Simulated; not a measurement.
## Magnetic state of BaCoSO from several starts

Does BaCoSO prefer parallel or opposed moments?

Program: an electronic-structure code. Level of theory: LDA; plane-wave spin-polarised DFT, collinear, default PAW files, self-consistent single point. Results are calculated unless marked as measured.

Experimental background.

For BaCoSO, orthorhombic, BaZnSO type (powder from earlier work), “Magnetic and Electronic Properties of Single-Crystalline BaCoSO” (2019, arxiv:1911.03076) quotes earlier work: moment (Co ordered moment, earlier neutron powder diffraction) 2.75 ± 0.02 μB [Literature value quoted for comparison; measurement temperature not stated; this work's …].

## Step 1: The starting structure

Symmetry: Cmcm, No. 63, orthorhombic system. The conventional cell has a = 4.035 Å, b = 12.914 Å, c = 6.180 Å, α = 90.00°, β = 90.00°, γ = 90.00°. Nearest to Ba lie 4 O at 2.93 Å and 5 S at 3.24 to 3.93 Å and 7 Co at 3.36 to 3.77 Å. Nearest to Co lie 2 O at 1.97 Å and 2 S at 2.37 Å. Nearest to S lie 2 Co at 2.37 Å and 5 Ba at 3.24 to 3.93 Å. O has 2 Co at 1.97 Å and 4 Ba at 2.93 Å nearest. Farther neighbours and most contacts between anions are not listed.

As a file:

```cif
data_structure
_symmetry_space_group_name_H-M 'P 1'
_symmetry_Int_Tables_number 1
_cell_length_a 6.7648
_cell_length_b 6.7648
_cell_length_c 6.1795
_cell_angle_alpha 90.000
_cell_angle_beta 90.000
_cell_angle_gamma 145.293
_cell_volume 161.02
loop_
_atom_site_label
_atom_site_type_symbol
_atom_site_fract_x
_atom_site_fract_y
_atom_site_fract_z
_atom_site_occupancy
Ba1 Ba 0.61362 0.38638 0.25000 1
Ba2 Ba 0.38638 0.61362 0.75000 1
Co3 Co 0.90564 0.09436 0.25000 1
Co4 Co 0.09436 0.90564 0.75000 1
S5 S 0.30957 0.69043 0.25000 1
S6 S 0.69043 0.30957 0.75000 1
O7 O 0.00000 0.00000 0.50000 1
O8 O 0.00000 0.00000 0.00000 1
```

## Step 2: Order 1, typed as ferro ++

The first start has every moment pointing the same way.

File input.yaml:

```yaml
crystal:
  lattice:
    - [2.01771, -6.456897, 0.0]
    - [2.01771, 6.456897, 0.0]
    - [0.0, 0.0, 6.179544]
  atoms:
    - { symbol: Ba, position: [0.613622, 0.386378, 0.25] }
    - { symbol: Ba, position: [0.386378, 0.613622, 0.75] }
    - { symbol: Co, position: [0.905639, 0.094361, 0.25], spin: 3.0 }
    - { symbol: Co, position: [0.094361, 0.905639, 0.75], spin: 3.0 }
    - { symbol: S, position: [0.309567, 0.690433, 0.25] }
    - { symbol: S, position: [0.690433, 0.309567, 0.75] }
    - { symbol: O, position: [0.0, 0.0, 0.5] }
    - { symbol: O, position: [0.0, 0.0, 0.0] }
magnetization:
  spin_polarized: true
kpoints:
  mp_grid: { grid: [6, 6, 4] }
hamiltonian:
  xc: lda
scf:
  occupations: { method: fermi_dirac, width: 0.05 }
  lower_state_search: "off"
checkpoint:
  write: ground.run
  compress: false
  write_wavefunctions: false
  write_every: 100000
output:
  write_density: true
  write_potential: true
  elf: true
  volumetric_format: npy
```

Command:

```
$ dft run input.yaml --threads 4 --pin off --max-ram 8192MiB --backend cpu --events-out ev --progress --plain --runs-dir out
```

Numbers of over 12 decimals in the logs are rounded to 6 here.

Output:

```text
Engine: dft, aarch64-unknown-linux-gnu
Pseudopotentials: kind: paw
Pseudopotential: Ba, paw, valence charge 10, recommended cutoff 420 eV (normal), Ba.paw
Pseudopotential: Co, paw, valence charge 17, recommended cutoff 420 eV (normal), Co.paw
Pseudopotential: S, paw, valence charge 6, recommended cutoff 420 eV (normal), S.paw
Pseudopotential: O, paw, valence charge 6, recommended cutoff 420 eV (normal), O.paw
Functional definition: SPW92
  exchange = slater_x
  correlation = pw_c
Crystal: 8 atoms, lattice volume = 161.016 Å³
Basis set: ecut = 420 eV, 3155 PW (Γ)
Bands: 51, of which v1, the nominal top of the filled ones, is band 39 counted from 1 (38 counted from 0)
Symmetry: 8 space group operations
Space group: Cmcm (ITA 63), of the structure as read, at distance tolerance 5.4e-5 Å
Magnetic group: BNS 63.457 (UNI 555), of the structure as read, at distance tolerance 5.4e-5 Å
k-points: 39 of 144
Non-local potential: Ba, projectors of the file, l = 0: 3, l = 1: 2, l = 2: 2, l = 3: 2
Non-local potential: Co, projectors of the file, l = 0: 3, l = 1: 2, l = 2: 3, l = 3: 1
Non-local potential: S, projectors of the file, l = 0: 2, l = 1: 2, l = 2: 2
Non-local potential: O, projectors of the file, l = 0: 2, l = 1: 2, l = 2: 1
PAW form: soft (Blöchl's): semilocal exchange-correlation on the pseudo side does not see the compensation charge
PAW frozen core: Ba, regenerated for the run's functional, and the local potential with it (the file was generated under x = pbe(κ = 0.804, μ = 0.219515), c = pbe(β = 0.066725))
PAW frozen core: Co, regenerated for the run's functional, and the local potential with it (the file was generated under x = pbe(κ = 0.804, μ = 0.219515), c = pbe(β = 0.066725))
PAW frozen core: S, regenerated for the run's functional, and the local potential with it (the file was generated under x = pbe(κ = 0.804, μ = 0.219515), c = pbe(β = 0.066725))
PAW frozen core: O, regenerated for the run's functional, and the local potential with it (the file was generated under x = pbe(κ = 0.804, μ = 0.219515), c = pbe(β = 0.066725))
PAW one-centre angular grid: Ba, 194 points (default); XC on 64 Gauss nodes
PAW one-centre angular grid: Co, 590 points (default); XC on 64 Gauss nodes
PAW one-centre angular grid: S, 110 points (default); XC on 64 Gauss nodes
PAW one-centre angular grid: O, 110 points (default); XC on 64 Gauss nodes
Initial density: superposition of atomic densities (chi_scale 0.1, normalization cell, long waves kept (reshape's long-wave potential 0.05 eV rms))
Starting moments: Σ|m| = 6 μB on 2 of 8 sites
Initial wavefunctions: pseudopotential atomic-orbital guess
Functional: x = slater, c = lda
SCF iter   1: F=—  HF=-24544.605659 eV  |F-HF|=—  |Δ(HF+E_count)|=         —  Δρ=7.08e-2 (↑5.27e-2 ↓7.08e-2)  dr2=2.51e1  dr2_m=1.66e0  M=5.098 μB ∫|m|=5.205 μB  β_m=0.30  ethr=3.10e-3  ⟨swp⟩=10.7  Hψ=20830  notcnv=0  defer=2
preconditioner: auto → Kerker (q_TF=auto, 2.418 Å⁻¹)  [metal: Δε(μ)=0.026 eV  Ē_g=9.491 eV  σ=0.050 eV  W_gap=0.13  n_scr=44 (ndim 8)  ℏωp=22.3 eV  f_vac=0.000  D(μ)=4.89/eV (n_scr^D=36)]
spin=Collinear: Kerker preconditioning applied to the charge; magnetization (m = ρ↑ − ρ↓) channel mixes plain (no charge-response kernel on spin).
SCF iter   2: F=—  HF=-24541.605587 eV  |F-HF|=—  |Δ(HF+E_count)|=    3.00e0  Δρ=2.93e-2 (↑2.93e-2 ↓2.12e-2)  dr2=5.81e0  dr2_m=2.35e-1  M=5.997 μB ∫|m|=6.132 μB  β_m=0.30  ethr=3.10e-3  ⟨swp⟩=3.9  Hψ=8373  notcnv=0  defer=247
SCF iter   3: F=—  HF=-24541.085170 eV  |F-HF|=—  |Δ(HF+E_count)|=   5.20e-1  Δρ=2.59e-2 (↑1.60e-2 ↓2.59e-2)  dr2=2.10e0  dr2_m=4.72e-1  M=5.977 μB ∫|m|=6.025 μB  β_m=0.30  ethr=3.10e-3  ⟨swp⟩=3.1  Hψ=6533  notcnv=0  defer=245
Mixer restart at iter 3: flushing history
spin-set hold released at iteration 3 (the charge has settled, or the pull on large starting moments outlasts its swing): the magnetisation degrees of freedom join the quasi-Newton model from the next iteration; the mixer history was flushed
SCF iter   4: F=—  HF=-24540.887394 eV  |F-HF|=—  |Δ(HF+E_count)|=   1.98e-1  Δρ=1.55e-2 (↑1.55e-2 ↓1.31e-2)  dr2=1.47e0  dr2_m=2.00e-1  M=5.993 μB ∫|m|=6.057 μB  β_m=0.55  ethr=2.69e-3  ⟨swp⟩=2.1  Hψ=5053  notcnv=0  defer=253
SCF iter   5: F=—  HF=-24540.798667 eV  |F-HF|=—  |Δ(HF+E_count)|=   8.87e-2  Δρ=3.55e-2 (↑7.27e-3 ↓3.55e-2)  dr2=1.99e0  dr2_m=3.58e-1  M=5.831 μB ∫|m|=5.864 μB  β_m=0.43  ethr=1.89e-3  ⟨swp⟩=3.8  Hψ=7089  notcnv=0  defer=256
SCF iter   6: F=—  HF=-24540.506494 eV  |F-HF|=—  |Δ(HF+E_count)|=   2.92e-1  Δρ=4.10e-3 (↑3.03e-3 ↓4.10e-3)  dr2=7.18e-2  dr2_m=2.65e-3  M=5.947 μB ∫|m|=6.007 μB  β_m=0.64  ethr=1.89e-3  ⟨swp⟩=3.3  Hψ=8011  notcnv=0  defer=253
SCF iter   7: F=—  HF=-24540.500364 eV  |F-HF|=—  |Δ(HF+E_count)|=   6.13e-3  Δρ=1.49e-3 (↑1.18e-3 ↓1.49e-3)  dr2=1.77e-2  dr2_m=2.86e-4  M=5.969 μB ∫|m|=6.034 μB  β_m=0.76  ethr=9.20e-5  ⟨swp⟩=2.2  Hψ=6891  notcnv=0  defer=253
SCF iter   8: F=—  HF=-24540.497657 eV  |F-HF|=—  |Δ(HF+E_count)|=   2.71e-3  Δρ=1.75e-3 (↑3.94e-4 ↓1.75e-3)  dr2=5.78e-3  dr2_m=8.79e-4  M=5.969 μB ∫|m|=6.034 μB  β_m=0.88  ethr=2.27e-5  ⟨swp⟩=2.4  Hψ=6311  notcnv=0  defer=253
SCF iter   9: F=—  HF=-24540.497220 eV  |F-HF|=—  |Δ(HF+E_count)|=   4.38e-4  Δρ=4.91e-4 (↑1.87e-4 ↓4.91e-4)  dr2=6.52e-4  dr2_m=7.40e-5  M=5.964 μB ∫|m|=6.027 μB  β_m=0.80  ethr=7.41e-6  ⟨swp⟩=2.1  Hψ=5209  notcnv=0  defer=253
SCF iter  10: F=—  HF=-24540.497144 eV  |F-HF|=—  |Δ(HF+E_count)|=   7.58e-5  Δρ=2.10e-4 (↑2.10e-4 ↓1.77e-4)  dr2=1.70e-4  dr2_m=3.23e-6  M=5.964 μB ∫|m|=6.025 μB  β_m=0.88  ethr=8.36e-7  ⟨swp⟩=2.0  Hψ=5659  notcnv=0  defer=253
SCF iter  11: F=—  HF=-24540.497130 eV  |F-HF|=—  |Δ(HF+E_count)|=   1.39e-5  Δρ=1.20e-4 (↑7.73e-5 ↓1.20e-4)  dr2=6.23e-5  dr2_m=1.69e-6  M=5.964 μB ∫|m|=6.025 μB  β_m=0.80  ethr=2.18e-7  ⟨swp⟩=2.0  Hψ=6513  notcnv=0  defer=253
SCF iter  12: F=—  HF=-24540.497149 eV  |F-HF|=—  |Δ(HF+E_count)|=   1.86e-5  Δρ=3.63e-5 (↑1.93e-5 ↓3.63e-5)  dr2=7.87e-6  dr2_m=2.35e-7  M=5.964 μB ∫|m|=6.026 μB  β_m=0.84  ethr=7.99e-8  ⟨swp⟩=1.9  Hψ=4852  notcnv=0  defer=253
SCF iter  13: F=—  HF=-24540.497148 eV  |F-HF|=—  |Δ(HF+E_count)|=   9.04e-7  Δρ=4.76e-5 (↑2.25e-5 ↓4.76e-5)  dr2=5.63e-6  dr2_m=2.87e-7  M=5.965 μB ∫|m|=6.026 μB  β_m=0.92  ethr=1.01e-8  ⟨swp⟩=2.0  Hψ=6202  notcnv=0  defer=253
SCF iter  14: F=—  HF=-24540.497147 eV  |F-HF|=—  |Δ(HF+E_count)|=   5.14e-7  Δρ=9.37e-6 (↑5.19e-6 ↓9.37e-6)  dr2=4.25e-7  dr2_m=1.23e-8  M=5.964 μB ∫|m|=6.026 μB  β_m=0.86  ethr=7.22e-9  ⟨swp⟩=2.0  Hψ=4886  notcnv=0  defer=253
SCF iter  15: F=-24540.497147 eV  HF=-24540.497147 eV  |F-HF|=4.13e-8  |Δ(HF+E_count)|=   8.58e-8  Δρ=3.14e-6 (↑1.80e-6 ↓3.14e-6)  dr2=5.03e-8  dr2_m=2.00e-9  M=5.965 μB ∫|m|=6.026 μB  ethr=1.28e-10  ⟨swp⟩=11.9  Hψ=19010  notcnv=0
SCF 1 converged in 15 iterations: F = -24540.497147 eV  dr2 = 5.03e-8
  greatest PAW one-centre occupation: 1.004 electrons in one spin orbital (limit 2), on the Co atom at site 3 (counted from 0), in its partial waves of l = 1
SCF converged after 15 iterations
Magnetization: 5.9645 μB (41.9823 up, 36.0177 down)
Absolute magnetization: 6.0266 μB (∫|ρ↑−ρ↓|, with the PAW one-centre terms)
Spin contamination: 0.0461 ħ² per cell (⟨S²⟩ above its minimum at these occupations)
Per-site moments (μB) at R_I (Å): [(-0.000825159, 1.210445), (-0.000825159, 1.210445), (2.175739, 0.811646), (2.175739, 0.811646), (0.170089, 0.977057), (0.170089, 0.977057), (0.309612, 0.811646), (0.309612, 0.811646)]
Free energy (F): -24540.497147 eV
Harris-Foulkes:  -24540.497147 eV  (|F-HF|=4.13e-8)
Internal energy: -24540.449192 eV  (E = F + TS)
E sigma→0 (E₀):  -24540.473169 eV
Entropy (-TS):   -0.047955 eV (-5.994 meV/atom)
Fermi energy:    8.718871 eV
--- Per-component energies (eV) ---
  E_band       = -877.094916
  E_kinetic    = 1784.954114
  E_local      = -10850.658016  (includes V_loc(G=0)·N_el)
  E_nonlocal   = 1209.667058
  E_hartree    = 4576.808562
  E_xc         = -979.527924
  E_vxc        = -1033.746049  (∫ρ·V_xc dr)
  E_paw        = -14453.587478  (= ΣΔE_a)
  E_vpaw       = -1140.930787  (= ΣTr[D̂ρ^β])
  E_aug_tail   = 0.004976  (compensation charges beyond the density's cutoff)
  E_ewald      = -5830.012254
  E_core_change = 1.901770  (= ΣΔE_core)
  E_smearing   = -0.047955  (= −TS)
  E_closure    = -0.000000  (closes the sum)
  Σ components = -24540.497147   (vs F -24540.497147, Δ=0.00e0)
--- Band table (eV; the first three rows and the last of 78) ---
  k-point 0 ↑: bands = [... 35 lower, 7.0623, 7.2162, 7.5962, 7.6195, 8.3856, 8.6738, 8.6949, 10.6482, ... 8 higher]
  k-point 1 ↑: bands = [... 35 lower, 6.9113, 7.0839, 7.4858, 7.9288, 8.3585, 8.4650, 8.5757, 11.1073, ... 8 higher]
  k-point 2 ↑: bands = [... 35 lower, 6.8987, 7.2076, 7.2076, 8.3086, 8.3086, 8.3277, 8.3277, 11.7380, ... 8 higher]
  k-point 38 ↓: bands = [... 35 lower, 8.7142, 9.2041, 9.2041, 9.5158, 9.5158, 9.8161, 9.8161, 11.6118, ... 8 higher]
```

The job ended after 24 s (4 threads of Arm Neoverse V1, shared host; peak memory 0.82 GiB).

In the SCF lines HF is the Harris–Foulkes energy and dr2 the Hartree energy of the density residual, in eV; the loop may stop once dr2 is under the threshold and the program's other checks hold. Hψ counts applications of the Hamiltonian.

Site moment by atom:

| atom | site moment (μB) |
| --- | --- |
| Ba1 | 0.00 |
| Ba2 | 0.00 |
| Co3 | 2.18 |
| Co4 | 2.18 |
| S5 | 0.17 |
| S6 | 0.17 |
| O7 | 0.31 |
| O8 | 0.31 |

The run ends ferromagnetic, with moments up to 2.18 μB.

Spin density in the bc plane of the conventional cell at fractional x = 0.000, with atoms of Ba and Co and S and O within 0.2 Å of it.

Ten even steps from '0' (0.0 e/Å³) to '9' (7.4 e/Å³), each cell a mean:
```
000000000000000000000000000000000000
000000000000000000000000000000000000
000000000000000000000000000000001100
000000000000000000000000000000016500
000000000000000000000000000000017500
000000000000000000000000000000001100
000000000000000000000000000000000000
000000000000000000000000000000000000
000000000000000000000000000000000000
000000000000000000000000000000000000
000000000000000000000000000000000000
001320000000000000000000000000000000
002940000000000000000000000000000000
001320000000000000000000000000000000
000000000000000000000000000000000000
000000000000000000000000000000000000
000000000000000000000000000000000000
```
Columns run along b (12.9 Å), rows up along c (6.2 Å), edges of the conventional cell, whose origin can differ from the input's. Atoms in or near the plane, at fractional coordinates: Ba at (0.39, 0.25), Ba at (0.61, 0.75), Co at (0.09, 0.25), Co at (0.91, 0.75), S at (0.69, 0.25), S at (0.31, 0.75), O at (0.00, 0.50), O at (0.00, 0.00).

Valence density in the bc plane of the conventional cell at fractional x = 0.000, with atoms of Ba and Co and S and O within 0.2 Å of it. It is the smooth field of the valence electrons, not physical close to the nuclei.

Ten steps, logarithmic in the rise over the least value, from '0' (0 e/Å³) to '9' (44 e/Å³), each cell a mean:
```
541000000000000000000010000000000135
321000000111110000001222100000011123
100000001222210000012222210000135521
000000001221221000022212210000269841
000000001221221000022212210000269851
100000001222210000012222210000135521
321000000111110000001222100000011123
541000000000000000000010000000000135
642000000000000000000000000000000135
431100000000111100000000110000000024
222321000001222210000011221100000011
125763000002222221000012222100000000
037984100002211221000012112200000000
126863100002222221000012222100000000
222321000001222210000011222100000011
431100000000111100000001111000000024
642000000000000000000000000000000135
```
Columns run along b (12.9 Å), rows up along c (6.2 Å), edges of the conventional cell, whose origin can differ from the input's. Atoms in or near the plane, at fractional coordinates: Ba at (0.39, 0.25), Ba at (0.61, 0.75), Co at (0.09, 0.25), Co at (0.91, 0.75), S at (0.69, 0.25), S at (0.31, 0.75), O at (0.00, 0.50), O at (0.00, 0.00).

ELF in the bc plane of the conventional cell at fractional x = 0.000, with atoms of Ba and Co and S and O within 0.2 Å of it. It is the smooth field of the valence electrons, not physical close to the nuclei.

Values, 9 rows by 16 columns, each cell a mean:
```
0.73 0.38 0.06 0.32 0.72 0.64 0.25 0.03 0.18 0.59 0.51 0.13 0.06 0.12 0.19 0.61
0.33 0.10 0.07 0.66 0.74 0.65 0.59 0.10 0.55 0.60 0.66 0.40 0.10 0.21 0.57 0.29
0.19 0.05 0.08 0.69 0.65 0.52 0.61 0.11 0.60 0.45 0.55 0.45 0.11 0.25 0.74 0.31
0.72 0.31 0.06 0.44 0.81 0.76 0.37 0.05 0.29 0.74 0.67 0.18 0.07 0.13 0.19 0.51
0.64 0.38 0.09 0.09 0.24 0.26 0.26 0.08 0.03 0.13 0.29 0.41 0.19 0.07 0.29 0.71
0.48 0.27 0.16 0.10 0.15 0.71 0.77 0.54 0.05 0.35 0.77 0.83 0.65 0.10 0.15 0.59
0.23 0.82 0.37 0.14 0.31 0.64 0.23 0.74 0.11 0.51 0.58 0.44 0.80 0.17 0.03 0.11
0.35 0.40 0.21 0.12 0.21 0.75 0.67 0.64 0.07 0.42 0.76 0.77 0.72 0.13 0.10 0.44
0.65 0.31 0.11 0.07 0.12 0.30 0.43 0.16 0.02 0.12 0.42 0.59 0.31 0.06 0.28 0.73
```
Columns run along b (12.9 Å), rows up along c (6.2 Å), edges of the conventional cell, whose origin can differ from the input's. Atoms in or near the plane, at fractional coordinates: Ba at (0.39, 0.25), Ba at (0.61, 0.75), Co at (0.09, 0.25), Co at (0.91, 0.75), S at (0.69, 0.25), S at (0.31, 0.75), O at (0.00, 0.50), O at (0.00, 0.00).

## Step 3: Start 2: antiferro +−

Opposed moments come next; the k mesh has the same density, so that energies compare.

input.yaml, as its differences from that of step 2:

```diff
@@ -9,3 +9,3 @@
     - { symbol: Co, position: [0.905639, 0.094361, 0.25], spin: 3.0 }
-    - { symbol: Co, position: [0.094361, 0.905639, 0.75], spin: 3.0 }
+    - { symbol: Co, position: [0.094361, 0.905639, 0.75], spin: -3.0 }
     - { symbol: S, position: [0.309567, 0.690433, 0.25] }
@@ -28,6 +28 @@
   write_every: 100000
-output:
-  write_density: true
-  write_potential: true
-  elf: true
-  volumetric_format: npy
```

Output:

```text
[...]
Crystal: 8 atoms, lattice volume = 161.016 Å³
Basis set: ecut = 420 eV, 3155 PW (Γ)
Bands: 51, of which v1, the nominal top of the filled ones, is band 39 counted from 1 (38 counted from 0)
Symmetry: 4 space group operations
[...]
k-points: 39 of 144 (time reversal used)
[...]
Starting moments: Σ|m| = 6 μB on 2 of 8 sites
Starting magnetic order: antiferromagnet; an inversion exchanges its spin sublattices: spin-degenerate at every k-point
[...]
SCF iter   1: F=—  HF=-24544.587122 eV  |F-HF|=—  |Δ(HF+E_count)|=         —  Δρ=6.50e-2 (↑6.50e-2 ↓6.50e-2)  dr2=2.52e1  dr2_m=2.10e0  M=-0.000 μB ∫|m|=4.474 μB  β_m=0.30  ethr=3.10e-3  ⟨swp⟩=8.4  Hψ=19861  notcnv=0  defer=46
[...]
SCF iter  22: F=-24540.514436 eV  HF=-24540.514436 eV  |F-HF|=4.49e-9  |Δ(HF+E_count)|=   6.66e-8  Δρ=1.11e-6 (↑1.11e-6 ↓1.03e-6)  dr2=5.03e-9  dr2_m=4.76e-10  M=-0.000 μB ∫|m|=4.768 μB  ethr=2.02e-11  ⟨swp⟩=2.1  Hψ=11381  notcnv=0
SCF 1 converged in 22 iterations: F = -24540.514436 eV  dr2 = 5.03e-9
[...]
SCF converged after 22 iterations
an eigenvalue changed by more than its tolerance at an iteration that met the thresholds in force, so the SCF went on 2 times, its first undamped step at iteration 19: the last check found none over its tolerance
Magnetization: -0.0000 μB (39.0000 up, 39.0000 down)
Absolute magnetization: 4.7691 μB (∫|ρ↑−ρ↓|, with the PAW one-centre terms)
[...]
Per-site moments (μB) at R_I (Å): [(0.0029914, 1.210445), (-0.00299153, 1.210445), (1.923735, 0.811646), (-1.923751, 0.811646), (0.124435, 0.977057), (-0.124435, 0.977057), (1.279647433042802e-7, 0.811646), (1.2796474328402456e-7, 0.811646)]
Free energy (F): -24540.514436 eV
[...]
Internal energy: -24540.470702 eV  (E = F + TS)
E sigma→0 (E₀):  -24540.492569 eV
Entropy (-TS):   -0.043734 eV (-5.467 meV/atom)
Fermi energy:    8.919114 eV
[...]
```

It took 45 s on 4 threads; peak memory 0.79 GiB.

Site moment by atom:

| atom | site moment (μB) |
| --- | --- |
| Ba1 | 0.00 |
| Ba2 | 0.00 |
| Co3 | 1.92 |
| Co4 | -1.92 |
| S5 | 0.12 |
| S6 | -0.12 |
| O7 | 0.00 |
| O8 | 0.00 |

The run ends antiferromagnetic, with moments up to 1.92 μB, 2.16 meV an atom below the first run in free energy.

## Step 4: Run 3 (antiferro q=(0,1/2,0) +−+−)

Wavevectors q are in fractions of the reciprocal vectors of the first cell as typed.

This order needs a doubled cell of 16 atoms.

File input.yaml:

```yaml
crystal:
  lattice:
    - [2.01771, -6.456897, 0.0]
    - [4.03542, 12.913794, 0.0]
    - [0.0, 0.0, 6.179544]
  atoms:
    - { symbol: Ba, position: [0.613622, 0.193189, 0.25] }
    - { symbol: Ba, position: [0.613622, 0.693189, 0.25] }
    - { symbol: Ba, position: [0.386378, 0.306811, 0.75] }
    - { symbol: Ba, position: [0.386378, 0.806811, 0.75] }
    - { symbol: Co, position: [0.905639, 0.0471805, 0.25], spin: 3.0 }
    - { symbol: Co, position: [0.905639, 0.5471805, 0.25], spin: -3.0 }
    - { symbol: Co, position: [0.094361, 0.4528195, 0.75], spin: 3.0 }
    - { symbol: Co, position: [0.094361, 0.9528195, 0.75], spin: -3.0 }
    - { symbol: S, position: [0.309567, 0.3452165, 0.25] }
    - { symbol: S, position: [0.309567, 0.8452165, 0.25] }
    - { symbol: S, position: [0.690433, 0.1547835, 0.75] }
    - { symbol: S, position: [0.690433, 0.6547835, 0.75] }
    - { symbol: O, position: [0.0, 0.0, 0.5] }
    - { symbol: O, position: [0.0, 0.5, 0.5] }
    - { symbol: O, position: [0.0, 0.0, 0.0] }
    - { symbol: O, position: [0.0, 0.5, 0.0] }
magnetization:
  spin_polarized: true
kpoints:
  mp_grid: { grid: [6, 3, 4] }
hamiltonian:
  xc: lda
scf:
  occupations: { method: fermi_dirac, width: 0.05 }
  lower_state_search: "off"
checkpoint:
  write: ground.run
  compress: false
  write_wavefunctions: false
  write_every: 100000
```

Output:

```text
[...]
Crystal: 16 atoms, lattice volume = 322.032 Å³
Basis set: ecut = 420 eV, 6297 PW (Γ)
Bands: 101, of which v1, the nominal top of the filled ones, is band 78 counted from 1 (77 counted from 0)
Symmetry: 4 space group operations
[...]
k-points: 30 of 72
[...]
Starting moments: Σ|m| = 12 μB on 4 of 16 sites
[...]
Free energy (F): -49080.853250 eV
[...]
Internal energy: -49080.763660 eV  (E = F + TS)
E sigma→0 (E₀):  -49080.808455 eV
Entropy (-TS):   -0.089591 eV (-5.599 meV/atom)
Fermi energy:    8.995964 eV
[...]
[key lines of the parts left out:]
SCF converged after 15 iterations
Magnetization: 0.0000 μB (78.0000 up, 78.0000 down)
```

Run time: 39 s. Hardware: 4 threads; peak memory 1.8 GiB.

Site moment by atom:

| atom | site moment (μB) |
| --- | --- |
| Ba1 | 0.00 |
| Ba2 | 0.00 |
| Ba3 | 0.00 |
| Ba4 | 0.00 |
| Co5 | 1.81 |
| Co6 | -1.81 |
| Co7 | 1.81 |
| Co8 | -1.81 |
| S9 | 0.00 |
| S10 | 0.00 |
| S11 | 0.00 |
| S12 | 0.00 |
| O13 | 0.00 |
| O14 | 0.00 |
| O15 | 0.00 |
| O16 | 0.00 |

The run ends antiferromagnetic, with moments up to 1.81 μB, 8.82 meV an atom above the first run in free energy.

[end of part 1 of 2]

[Logs and program files are shortened in this print: banners, set-up blocks, solver, clock and traceback lines can be left out without a mark of their own.]

[Logs are printed without paths, hosts, clocks, repeated set-up lines and the standing remarks that a program may print on its own settings, such as how far it seeks lower states.]

[Hosts, paths, dates, database ids (printed as entryN), source tags and the programs' standing remarks are cut or masked in the printed files.]

[Where a cell is said to come from a database of computed structures, the database is the Materials Project.]
